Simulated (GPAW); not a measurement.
# A GW chain in GPAW: KCl (Pm-3m), part 2 of 2

Aim: the G0W0 gap of KCl (Pm-3m) on LDA, step by step.

GPAW 26.7.0; LDA and many-body steps on it, plane waves. Known limits of the many-body steps: not at the basis limit; coarse k mesh.

So far. Step 3 (Bands along the symmetry lines): The gap is 4.368 eV, as in the run before at this level. Step 4 (Empty states on the mesh, 4×4×4 mesh, 373 bands): On this mesh the gap is 4.368 eV.

## 5. Screening and self-energy, 4×4×4 mesh, 168 bands, screening to 120 eV

G0W0 replaces the xc potential by the self-energy, built once from these orbitals. Only a window of levels is corrected, while the sums run over the empty bands that the input names.

This step: G0W0 on LDA, plane waves, PAW.

run.py reads:

```python
import json
import numpy as np
from gpaw.mpi import world
from gpaw.response.g0w0 import G0W0

gw = G0W0('full.gpw',
    filename='gw',
    kpts=[0, 7],
    bands=(6, 10),
    ecut=120,
    nbands=168,
    integrate_gamma='WS',
    ppa=True)
gw.calculate()
res = {mode: {k: v for k, v in r.items() if k != 'sigma_eskwn'}
       for mode, r in gw.all_results.items()}

if world.rank == 0:
    with open('result.json', 'w') as f:
        json.dump(res, f, default=lambda x: x.tolist())
```

Launch:

```sh
mpirun -n 4 gpaw python run.py
```

Numbers of over 12 decimals in the logs are rounded to 6 here.

What it wrote:

```text
Using integrator: PointIntegrator
FrequencyGridDescriptor(from 0.000+0.000j to 0.000+27.211j eV, 2 points)
Nonperiodic BCs:  [False False False]
Using integrator: PointIntegrator
FrequencyGridDescriptor(from 0.000+0.000j to 0.000+27.211j eV, 2 points)
Nonperiodic BCs:  [False False False]
  ___  _ _ _
 |   || | | |
 | | || | | |
 |__ ||_____|
 |___|

BZ k-points: Symmetries present (total): 48

  [... matrices ...]
64 k-points: 4 x 4 x 4 Monkhorst-Pack grid + [1/8,1/8,1/8]
10 k-points in the irreducible part of the Brillouin zone
       k-points in crystal coordinates                weights
   0:     0.00000000    0.00000000    0.00000000          1/64
   1:     0.25000000    0.00000000    0.00000000          6/64
   2:     0.25000000    0.25000000    0.00000000         12/64
   3:     0.25000000    0.25000000    0.25000000          8/64
   4:     0.50000000    0.00000000    0.00000000          3/64
   5:     0.50000000    0.25000000    0.00000000         12/64
   6:     0.50000000    0.25000000    0.25000000         12/64
   7:     0.50000000    0.50000000    0.00000000          3/64
   8:     0.50000000    0.50000000    0.25000000          6/64
   9:     0.50000000    0.50000000    0.50000000          1/64

Distributing spins, k-points and bands (1 x 2 x 4) over 4 processes
Number of blocks: 1

Quasi particle states:
k-points (IBZ indices): [0, 7]
Band range: (6, 10)
  [... matrices ...]
Computational parameters:
Plane wave cut-off: 120 eV
Number of bands: 168
Coulomb cutoff: None
Broadening: 0.1 eV

fxc modes: GW
Kernel: RPA
Using Godby-Needs plasmon-pole approximation:
  Fitting energy: i*E0, E0 = 1.000 Hartree
Summing all q:

Calculating screened Coulomb potential
No Coulomb truncation
FrequencyGridDescriptor(from 0.000+0.000j to 0.000+27.211j eV, 2 points)
Removing empty qpoint cache files...

Calculating chi0 body with:
    Ground state adapter containing:
    Number of spins: 1
    Number of kpoints: 64
    Number of irreducible kpoints: 10
    Number of completely occupied states: 8
    Number of partially occupied states: 8
    Occupied states memory: 0.9765625 M / cpu

    Linear response parametrization:
    q_c: [0.0, 0.0, 0.0]
    Number of frequency points: 2
    Planewave cutoff: 120.0
    Number of bands: 168
    Number of planewaves: 171
    Broadening (eta): 1e-06
    comm.size: 4
    kncomm.size: 4
    blockcomm.size: 1

    Memory estimate of potentially large arrays:
        chi0_wGG: 0.892365 M / cpu
Integrating chi0 body.

Symmetries of q_c:
    Direct symmetries (Uq -> q): 48
    Indirect symmetries (TUq -> q): 0
In total 48 allowed symmetries.

  [... matrices ...]
10 groups of equivalent kpoints. 84.375% reduction.

Integral kind: response function
Integrating chi0 head and wings.

Symmetries of q_c:
    Direct symmetries (Uq -> q): 48
    Indirect symmetries (TUq -> q): 0
In total 48 allowed symmetries.

  [... matrices ...]
10 groups of equivalent kpoints. 84.375% reduction.

Integral kind: response function wings

Calculating chi0 body with:
    Ground state adapter containing:
    Number of spins: 1
    Number of kpoints: 64
    Number of irreducible kpoints: 10
    Number of completely occupied states: 8
    Number of partially occupied states: 8
    Occupied states memory: 0.9765625 M / cpu

    Linear response parametrization:
[... the further q-points ...]

Results:
f:      Occupation numbers
eps:     KS-eigenvalues [eV]
vxc:     KS vxc [eV]
exx:     Exact exchange [eV]
sigma:   Self-energies [eV]
dsigma:  Self-energy derivatives
Z:       Renormalization factors
qp:      QP-energies [eV]

k-point 0 (0): (0.000, 0.000, 0.000)                GW
band       f     eps     vxc     exx   sigma  dsigma       Z      qp
                                                                   GW
   6   1.000   0.358 -16.538 -20.711   2.089  -0.240   0.807  -1.323
   7   1.000   0.358 -16.538 -20.711   2.089  -0.240   0.807  -1.323
   8   0.000   4.939  -9.750  -5.182  -3.175  -0.155   0.866   6.144
   9   0.000   6.811  -9.279  -4.074  -3.201  -0.153   0.868   8.548

k-point 1 (7): (0.500, 0.500, 0.000)                GW
band       f     eps     vxc     exx   sigma  dsigma       Z      qp
                                                                   GW
   6   1.000  -0.667 -15.287 -19.790   2.234  -0.240   0.806  -2.496
   7   1.000   0.571 -16.798 -20.921   2.070  -0.240   0.807  -1.086
   8   0.000   6.379  -8.999  -4.063  -3.205  -0.152   0.868   7.882
   9   0.000   7.536 -10.411  -5.004  -3.286  -0.158   0.864   9.369
```

It took 34 s on 4 MPI ranks of Arm Neoverse V1, shared host; peak memory 1.1 GiB.

This step gave:

| Item | Value |
| --- | --- |
| G0W0 gap on the points computed | 7.230 eV |
| least direct G0W0 gap on the computed points | 7.468 eV |
| Z at the valence top | 0.8067 |
| Z at the conduction bottom | 0.8656 |
| starting gap on the mesh | 4.368 eV |
| k of the valence top | 0.5, 0.5, 0 |
| k of the conduction bottom | 0, 0, 0 |

The gap on the mesh goes from 4.37 eV to 7.23 eV, a correction of +2.86 eV.

Limits: finite bands, cutoff and mesh; coarse k mesh. v1 is the top filled band, c1 the lowest empty one. Levels before and after the correction, in eV, zero at the valence-band top of each column:

```tsv
	conduction bottom	valence top
Kohn-Sham	4.37	0.00
G0W0	7.23	0.00
```

```tsv
	level	energy (eV)
Kohn-Sham	Γ v2-v1	-0.212
Kohn-Sham	Γ c1	4.368
Kohn-Sham	Γ c2	6.240
Kohn-Sham	(0.5 0.5 0) v2	-1.238
Kohn-Sham	(0.5 0.5 0) v1	0.000
Kohn-Sham	(0.5 0.5 0) c1	5.809
Kohn-Sham	(0.5 0.5 0) c2	6.965
G0W0	Γ v2-v1	-0.238
G0W0	Γ c1	7.230
G0W0	Γ c2	9.634
G0W0	(0.5 0.5 0) v2	-1.411
G0W0	(0.5 0.5 0) v1	0.000
G0W0	(0.5 0.5 0) c1	8.968
G0W0	(0.5 0.5 0) c2	10.454
```

## 6. Where the time went

Times are wall times on 4 MPI ranks of Arm Neoverse V1, shared host, good to a factor of about two.

```tsv
step	time	share	memory (GiB)
ground state	4.9 s	9 %	0.58
bands along the symmetry lines	6.5 s	11 %	0.62
empty states on the mesh	11 s	20 %	1.1
screening and self-energy	34 s	60 %	1.1
```

## 7. What came out

```yaml
lda_gap: 4.37 eV, indirect
g0w0_gap_on_the_mesh: 7.23 eV
gw_settings: 4×4×4 mesh, 168 bands, screening to 120 eV, Godby-Needs plasmon pole
known_limits: not at the basis limit; coarse k mesh
```

**Reading.** G0W0 moves the gap on the mesh from 4.37 eV to 7.23 eV (+2.86 eV), with Z of 0.81 and 0.87 at the edges. Only 2 of the mesh's irreducible points were corrected, so a valley elsewhere could overtake. The dearest step here is «screening and self-energy». Bands and cutoff are finite, so the gap is not at the basis limit. The miss can reach some tenths of an eV and take either sign; the mesh is an error of its own. These stock PAW sets were not made for GW. In the G0W0 run levels were corrected at 2 k points alone, so a gap called «on the mesh» is the least over those, and an edge elsewhere would be missed. The 4×4×4 mesh is coarse for this cell, which bears on the long-range parts of exchange and screening.

[Paths, hosts, dates, memory and timing lines, banners, echoed tables and standing remarks are left out of the program output.]

[Logs are printed without paths, hosts, clocks, repeated set-up lines and the standing remarks that a program may print on its own settings, such as how far it seeks lower states.]

[Runs of the session that timed out or met a known fault of the program may be left out.]

[Hosts, paths, dates, database ids (printed as entryN), source tags and the programs' standing remarks are cut or masked in the printed files.]
